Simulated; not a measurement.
# hypothetical Gd2SbTe2: which magnetic order is lowest

Does hypothetical Gd2SbTe2 prefer parallel or opposed moments?

Calculated with an electronic-structure code; PBE with U = 6 eV on Gd f; plane-wave spin-polarised DFT, collinear, default PAW files, relaxation of atoms and cell.

Most raw output is cut from this account.

In doubt: couplings from runs with rigid moments are approximate, which bears on exchange couplings and what follows from them.

## 1. The structure

It takes space group I4/mmm (No. 139, tetragonal). Conventional cell: a = 4.097 Å, b = 4.097 Å, c = 14.274 Å, α = 90.00°, β = 90.00°, γ = 90.00°. Gd has 4 Te at 2.37 Å nearest. Sb has 8 Gd at 3.75 Å nearest. Nearest to Te lie 4 Gd at 2.37 Å and 4 Te at 2.90 Å. invented: Gd2BiO2 (I4/mmm) with Sb for Bi, Te for O. Farther neighbours and most contacts between anions are not listed.

## 2. A first, coarse relaxation

Cell and atoms are relaxed together, until forces and stress fall under their thresholds.

File input.yaml:

```yaml
crystal:
  lattice:
    - [-2.048314, 2.048314, 7.136814]
    - [2.048314, -2.048314, 7.136814]
    - [2.048314, 2.048314, -7.136814]
  atoms:
    - { symbol: Gd, position: [0.66636983, 0.66636983, 0.0], spin: 7.0 }
    - { symbol: Gd, position: [0.33363017, 0.33363017, 0.0], spin: 7.0 }
    - { symbol: Sb, position: [0.0, 0.0, 0.0] }
    - { symbol: Te, position: [0.75, 0.25, 0.5] }
    - { symbol: Te, position: [0.25, 0.75, 0.5] }
magnetization:
  spin_polarized: true
kpoints:
  mp_grid: { grid: [6, 6, 6] }
hamiltonian:
  xc: pbe
  hubbard: { sites: [{ species: Gd, l: f, u_eff: 6.0 }] }
scf:
  occupations: { method: fermi_dirac, width: 0.1 }
  lower_state_search: "off"
relax:
  adjacent_minimum: "off"
  f_tol: 0.05
  max_steps: 40
  cell: { stress_tol: 0.5 }
```

Launch:

```sh
$ dft run input.yaml --threads 2 --pin off --max-ram 5120MiB --backend cpu --events-out ev --progress --plain --runs-dir out
```

It took 3.7 min on 2 threads of Arm Neoverse V1, shared host; peak memory 0.9 GiB.

The steps of the relaxation:

```csv
step,energy less that of the first step (eV),largest force component (eV/Å),pressure (GPa),volume (Å³)
1,0.0000,17.8640,79.58,119.77
2,-9.8357,11.6506,45.31,129.83
3,-15.1969,7.1513,24.20,137.55
4,-18.0254,3.8784,11.03,143.32
5,-19.2145,1.2989,4.21,146.13
6,-19.3999,0.0618,1.68,148.95
7,-19.4171,0.0347,0.50,151.76
8,-19.4198,0.0098,0.10,152.80
9*,-19.4476,0.0077,0.46,152.80
10,-19.4496,0.0011,0.05,154.08
11*,-19.4498,0.0013,0.05,154.08
```

Relaxation steps marked * repeat the geometry before them on a plane-wave basis chosen anew for their cell, so energy and pressure can jump there.

Forces are held to the 16 operations that the run works with; a distortion that breaks them can't arise in this run.

```csv
"conventional cell, symmetrised",before,after,change
a (Å),4.097,4.437,+8.3 %
b (Å),4.097,4.437,+8.3 %
c (Å),14.274,15.649,+9.6 %
volume (Å³/atom),23.95,30.82,+28.6 %
```

The atoms that moved most (Å, as changes of fractional coordinates times the final cell):

```csv
atom,dx,dy,dz,length
Gd1,0.000,0.000,-0.950,0.950
Gd2,0.000,0.000,0.950,0.950
```

The relaxed structure:

```cif
data_structure
_symmetry_space_group_name_H-M 'P 1'
_symmetry_Int_Tables_number 1
_cell_length_a 8.4304
_cell_length_b 8.4304
_cell_length_c 8.4304
_cell_angle_alpha 149.482
_cell_angle_beta 149.482
_cell_angle_gamma 43.703
_cell_volume 154.08
loop_
_atom_site_label
_atom_site_type_symbol
_atom_site_fract_x
_atom_site_fract_y
_atom_site_fract_z
_atom_site_occupancy
Gd1 Gd 0.60566 0.60566 0.00000 1
Gd2 Gd 0.39434 0.39434 0.00000 1
Sb3 Sb 0.00000 0.00000 0.00000 1
Te4 Te 0.75000 0.25000 0.50000 1
Te5 Te 0.25000 0.75000 0.50000 1
```

The relaxation ends with a largest force component of 0.0013 eV/Å and a pressure of 0.05 GPa.

## 3. Relaxing the structure

This relaxation starts from the cell in which the run before ended, with a plane-wave basis chosen for that cell.

input.yaml, the sections that differ from step 2:

```yaml
crystal:
  lattice:
    - [-2.2187358, 2.2187358, 7.8246619]
    - [2.2187358, -2.2187358, 7.8246619]
    - [2.2187358, 2.2187358, -7.8246619]
  atoms:
    - { symbol: Gd, position: [0.60566027, 0.60566027, 0.0], spin: 7.0 }
    - { symbol: Gd, position: [0.39433973, 0.39433973, 0.0], spin: 7.0 }
    - { symbol: Sb, position: [0.0, 0.0, 0.0] }
    - { symbol: Te, position: [0.75, 0.25, 0.5] }
    - { symbol: Te, position: [0.25, 0.75, 0.5] }
kpoints:
  mp_grid: { grid: [10, 10, 10] }
relax:
  adjacent_minimum: "off"
  f_tol: 0.01
  max_steps: 60
  cell: {}
# magnetization, hamiltonian, scf: as in step 2
```

It took 4.2 min on 2 threads; peak memory 1.9 GiB; 8.1 min of CPU time.

Step by step:

| step | energy less that of the first step (eV) | largest force component (eV/Å) | pressure (GPa) | volume (Å³) |
| --- | --- | --- | --- | --- |
| 1 | 0.0000 | 0.0306 | 0.00 | 154.08 |
| 2 | -0.0004 | 0.0099 | -0.03 | 154.03 |
| 3* | -0.0003 | 0.0099 | -0.03 | 154.03 |

Relaxation steps marked * repeat the geometry before them on a plane-wave basis chosen anew for their cell, so energy and pressure can jump there.

Forces are held to the 16 operations that the run works with; a distortion that breaks them can't arise in this run.

| conventional cell, symmetrised | before | after | change |
| --- | --- | --- | --- |
| a (Å) | 4.437 | 4.432 | -0.1 % |
| b (Å) | 4.437 | 4.432 | -0.1 % |
| c (Å) | 15.649 | 15.682 | +0.2 % |
| volume (Å³/atom) | 30.82 | 30.81 | -0.0 % |

Final coordinates:

```xyz
5
Lattice="-2.2160 2.2160 7.8411 2.2160 -2.2160 7.8411 2.2160 2.2160 -7.8411" Properties=species:S:1:pos:R:3 pbc="T T T"
Gd    0.0000    0.0000    9.4924
Gd    0.0000    0.0000    6.1899
Sb    0.0000    0.0000    0.0000
Te    0.0000    2.2160    3.9206
Te    2.2160    0.0000    3.9206
```

## 4. Run 1 (ferro ++)

The density is converged from the given moments; the state reached depends on that start.

All moments start parallel, the simplest order.

input.yaml, the sections that differ from step 3:

```yaml
crystal:
  lattice:
    - [-2.2160498, 2.2160498, 7.84113625]
    - [2.2160498, -2.2160498, 7.84113625]
    - [2.2160498, 2.2160498, -7.84113625]
  atoms:
    - { symbol: Gd, position: [0.60529522, 0.60529522, 0.0], spin: 7.0 }
    - { symbol: Gd, position: [0.39470478, 0.39470478, 0.0], spin: 7.0 }
    - { symbol: Sb, position: [0.0, 0.0, 0.0] }
    - { symbol: Te, position: [0.75, 0.25, 0.5] }
    - { symbol: Te, position: [0.25, 0.75, 0.5] }
checkpoint:
  write: ground.run
  compress: false
  write_wavefunctions: false
  write_every: 100000
output:
  write_density: true
  write_potential: true
  elf: true
  volumetric_format: npy
# magnetization, kpoints, hamiltonian, scf: as in step 3
# relax: removed
```

Run time: 2.3 min. Hardware: 2 threads; peak memory 1.6 GiB; 4.4 min of CPU time.

Site moment by atom:

```
atom  site moment (μB)
 Gd1              7.25
 Gd2              7.25
 Sb3             -0.13
 Te4             -0.05
 Te5             -0.05
```

The run ends ferromagnetic, with moments up to 7.25 μB.

Spin density in the ac plane of the conventional cell at fractional y = 0.000, with atoms of Gd and Sb and Te within 0.2 Å of it.

Ten even steps from '_' (0 e/Å³) to '@' (12 e/Å³), each cell a mean:
```
____________________________
____________________________
____________________________
____________________________
____________________________
____________________________
____________________________
____________________________
--..______________________::
@@==____________________::##
..__________________________
____________________________
____________________________
::..______________________::
@@==____________________::##
..________________________..
____________________________
____________________________
____________________________
____________________________
____________________________
____________________________
____________________________
____________________________
```
Columns run along a (4.4 Å), rows up along c (15.7 Å), edges of the conventional cell, whose origin can differ from the input's. Atoms in or near the plane, at fractional coordinates: Gd at (0.00, 0.61), Gd at (0.00, 0.39), Sb at (0.00, 0.00), Te at (0.50, 0.75), Te at (0.50, 0.25).

Valence density in the ac plane of the conventional cell at fractional y = 0.000, with atoms of Gd and Sb and Te within 0.2 Å of it. It is the smooth field of the valence electrons, not physical close to the nuclei.

Ten steps, logarithmic in the rise over the least value, from '_' (0 e/Å³) to '@' (14 e/Å³), each cell a mean:
```
@@##==::..________..::--**%%
--::::..____________....::--
____________________________
__________..........________
______..::--==++==::..______
____..::--##@@@@%%++--..____
____..::--**%%%%##==--....__
::::....::::------::::..::::
%%##++::..............--**##
@@%%**--..__________::==##@@
**++--..____________..::==**
......__________________....
::::..________________....::
##**==::____________..--**##
@@%%**--..__________::++##@@
##**==::..............--++**
........::--==++==--::......
____..::==##@@@@%%++--....__
____..::--**%%%%##==::..____
______....::------::..______
____________......__________
....____________________....
==--::....__________..::--==
@@%%++::..________..::--**@@
```
Columns run along a (4.4 Å), rows up along c (15.7 Å), edges of the conventional cell, whose origin can differ from the input's. Atoms in or near the plane, at fractional coordinates: Gd at (0.00, 0.61), Gd at (0.00, 0.39), Sb at (0.00, 0.00), Te at (0.50, 0.75), Te at (0.50, 0.25).

ELF in the ac plane of the conventional cell at fractional y = 0.000, with atoms of Gd and Sb and Te within 0.2 Å of it. It is the smooth field of the valence electrons, not physical close to the nuclei.

Ten even steps from '0' (0.03) to '9' (0.82), each cell a mean:
```
01356421366420
55676311246765
55432211122445
00013567642100
00146666666300
01365300146520
01466411256521
32246777775223
89731355421589
59950011002797
87520011100368
43211111111223
43211111111134
89720011001589
59950011102797
87522567642368
21257766676322
01465300146621
01355411256510
00146777775200
11112455532111
66543211124566
34576411257654
00356521366410
```
Columns run along a (4.4 Å), rows up along c (15.7 Å), edges of the conventional cell, whose origin can differ from the input's. Atoms in or near the plane, at fractional coordinates: Gd at (0.00, 0.61), Gd at (0.00, 0.39), Sb at (0.00, 0.00), Te at (0.50, 0.75), Te at (0.50, 0.25).

## 5. Start 2: antiferro q=(0,0,1/2) +−−+

Wavevectors q are in fractions of the reciprocal vectors of the first cell as typed.

Now an order with opposed moments, at the same cutoff and smearing.

This order needs a doubled cell of 10 atoms.

input.yaml, the sections that differ from step 4:

```yaml
crystal:
  lattice:
    - [-2.2160498, 2.2160498, 7.84113625]
    - [2.2160498, -2.2160498, 7.84113625]
    - [4.4320996, 4.4320996, -15.6822725]
  atoms:
    - { symbol: Gd, position: [0.60529522, 0.60529522, 0.0], spin: 7.0 }
    - { symbol: Gd, position: [0.60529522, 0.60529522, 0.5], spin: -7.0 }
    - { symbol: Gd, position: [0.39470478, 0.39470478, 0.0], spin: -7.0 }
    - { symbol: Gd, position: [0.39470478, 0.39470478, 0.5], spin: 7.0 }
    - { symbol: Sb, position: [0.0, 0.0, 0.0] }
    - { symbol: Sb, position: [0.0, 0.0, 0.5] }
    - { symbol: Te, position: [0.75, 0.25, 0.25] }
    - { symbol: Te, position: [0.75, 0.25, 0.75] }
    - { symbol: Te, position: [0.25, 0.75, 0.25] }
    - { symbol: Te, position: [0.25, 0.75, 0.75] }
kpoints:
  mp_grid: { grid: [10, 10, 5] }
# magnetization, hamiltonian, scf, checkpoint: as in step 4
# output: removed
```

The job ended after 4 min (2 threads; peak memory 4.3 GiB; 7.9 min of CPU time).

Site moment by atom:

```csv
atom,site moment (μB)
Gd1,7.14
Gd2,-7.14
Gd3,-7.14
Gd4,7.14
Sb5,0.00
Sb6,0.00
Te7,0.00
Te8,0.00
Te9,0.00
Te10,0.00
```

The run ends antiferromagnetic, with moments up to 7.14 μB, 22.2 meV an atom above the first run in free energy.

## 6. Order 3, typed as antiferro q=(1/2,1/2,1/2) +−−+

The cell is doubled to 10 atoms to hold this order.

This run holds the same structure in another cell (a 8.444 → 16.888 Å, b 8.444 → 15.682 Å, c 16.888 → 4.432 Å, α 149.6 → 90.0°, β 149.6 → 74.8°, γ 43.6 → 21.8°).

input.yaml, the sections that differ from step 5:

```yaml
crystal:
  lattice:
    - [-4.4320996, 4.4320996, 15.6822725]
    - [0.0, 0.0, 15.6822725]
    - [0.0, 4.4320996, 0.0]
  atoms:
    - { symbol: Gd, position: [0.0, 0.60529522, 0.0], spin: 7.0 }
    - { symbol: Gd, position: [0.5, 0.60529522, 0.0], spin: -7.0 }
    - { symbol: Gd, position: [0.0, 0.39470478, 0.0], spin: -7.0 }
    - { symbol: Gd, position: [0.5, 0.39470478, 0.0], spin: 7.0 }
    - { symbol: Sb, position: [0.0, 0.0, 0.0] }
    - { symbol: Sb, position: [0.5, 0.0, 0.0] }
    - { symbol: Te, position: [0.0, 0.25, 0.5] }
    - { symbol: Te, position: [0.5, 0.25, 0.5] }
    - { symbol: Te, position: [0.5, 0.75, 0.5] }
    - { symbol: Te, position: [0.0, 0.75, 0.5] }
kpoints:
  mp_grid: { grid: [5, 10, 10] }
# magnetization, hamiltonian, scf, checkpoint: as in step 5
```

The job ended after 2.7 min (2 threads; peak memory 3.3 GiB).

Site moment by atom:

```csv
atom,site moment (μB)
Gd1,7.14
Gd2,-7.14
Gd3,-7.14
Gd4,7.14
Sb5,0.00
Sb6,0.00
Te7,0.05
Te8,-0.05
Te9,0.05
Te10,-0.05
```

The run ends antiferromagnetic, with moments up to 7.14 μB, 22.3 meV an atom above the first run in free energy.

## 7. Run 4 (antiferro +−)

input.yaml, the sections that differ from step 6:

```yaml
crystal:
  lattice:
    - [-2.2160498, 2.2160498, 7.84113625]
    - [2.2160498, -2.2160498, 7.84113625]
    - [2.2160498, 2.2160498, -7.84113625]
  atoms:
    - { symbol: Gd, position: [0.60529522, 0.60529522, 0.0], spin: 7.0 }
    - { symbol: Gd, position: [0.39470478, 0.39470478, 0.0], spin: -7.0 }
    - { symbol: Sb, position: [0.0, 0.0, 0.0] }
    - { symbol: Te, position: [0.75, 0.25, 0.5] }
    - { symbol: Te, position: [0.25, 0.75, 0.5] }
kpoints:
  mp_grid: { grid: [10, 10, 10] }
# magnetization, hamiltonian, scf, checkpoint: as in step 6
```

Run time: 2.6 min. Hardware: 2 threads; peak memory 1.7 GiB; 5.2 min of CPU time.

The run ends antiferromagnetic, with moments up to 7.14 μB, 23.2 meV an atom above the first run in free energy.

## 8. Ranking

Lowest of the starts tried; no proof of the ground state. Ranking, by row:

| typed order | final state | order kept | energy over the lowest (meV an atom) | energy (meV a magnetic atom) | largest moment (μB) | net moment (μB a cell) | atoms |
| --- | --- | --- | --- | --- | --- | --- | --- |
| ferro ++ | ferromagnetic | yes | 0 | 0 | 7.25 | 14.68 | 5 |
| antiferro q=(0,0,1/2) +--+ | antiferromagnetic | yes | 22.16 | 55.4 | 7.142 | 0 | 10 |
| antiferro q=(1/2,1/2,1/2) +--+ | antiferromagnetic | yes | 22.3 | 55.74 | 7.145 | 0 | 10 |
| antiferro +- | antiferromagnetic | yes | 23.2 | 58 | 7.139 | 0 | 5 |

## 9. Check by the couplings

Couplings from a run on the lowest state (rigid moments), for some of the shells:

| pair | distance (Å) | mean J (meV) | range within the shell (meV) |
| --- | --- | --- | --- |
| Gd–Gd | 3.30 | 45.3 | 0 |
| Gd–Gd | 4.43 | 0.413 | 0 |
| Gd–Gd | 5.52 | 0.175 | 0 |
| Gd–Gd | 5.53 | 0.475 | 0 |
| Gd–Gd | 6.27 | -0.209 | 0 |
| Gd–Gd | 7.08 | -0.762 | 0 |
| Gd–Gd | 8.35 | -0.0579 | 0 |
| Gd–Gd | 8.44 | 0.0166 | 0 |

With E = −Σ J e·e over ordered pairs, summed pair by pair out to 10.52 Å, the orders cost (meV a magnetic atom):

```
                   typed order  self-consistent  from the couplings
                      ferro ++              0.0                 0.0
    antiferro q=(0,0,1/2) +--+             55.4                87.3
antiferro q=(1/2,1/2,1/2) +--+             55.7                87.2
                  antiferro +-             58.0                87.8
```

## 10. Outcome

| Quantity | Value |
| --- | --- |
| lowest state found | ferromagnetic (typed ferro ++) |
| largest site moment in that state | 7.25 μB |
| net moment a cell in that state | 14.7 μB |
| next state | antiferromagnetic, 55.4 meV a magnetic atom higher |

In words: Of the runs that finished, the ferromagnetic state from the start «ferro ++» lies lowest, with moments up to 7.25 μB, 55 meV a magnetic atom below the next, an antiferromagnetic state. The moments on Gd change by no more than 2 % between the orders, so they keep their size. A coupling run on the lowest state with moments reads a negative rotation (-10 meV a cell at q = (0.20, -0.20, 0.20) of its cell, a point of a coarse mesh), so another order, collinear or not, may lie lower; for orders in the ranking the self-consistent energies outweigh this reading. The couplings rank the orders otherwise than the self-consistent runs; why was not tested. Over both relaxations the volume changed by +28.6 %. The shortest Gd–Gd distance went from 3.75 to 3.30 Å.

To bear in mind: Only free energies at a smearing of 0.1 eV are compared; with states at the Fermi level the differences shift at zero width. Only the starts of this study were tried, which is no proof of the ground state: further patterns and wavevectors are not in the ranking. The program's own search for lower states was off in the run that this rests on. The 4f shell is half filled, so it carries no orbital moment to first order.

[Logs and program files are shortened in this print: banners, set-up blocks, solver, clock and traceback lines can be left out without a mark of their own.]

[Logs are printed without paths, hosts, clocks, repeated set-up lines and the standing remarks that a program may print on its own settings, such as how far it seeks lower states.]

[Hosts, paths, dates, database ids (printed as entryN), source tags and the programs' standing remarks are cut or masked in the printed files.]

[Where a cell is said to come from a database of computed structures, the database is the Materials Project.]
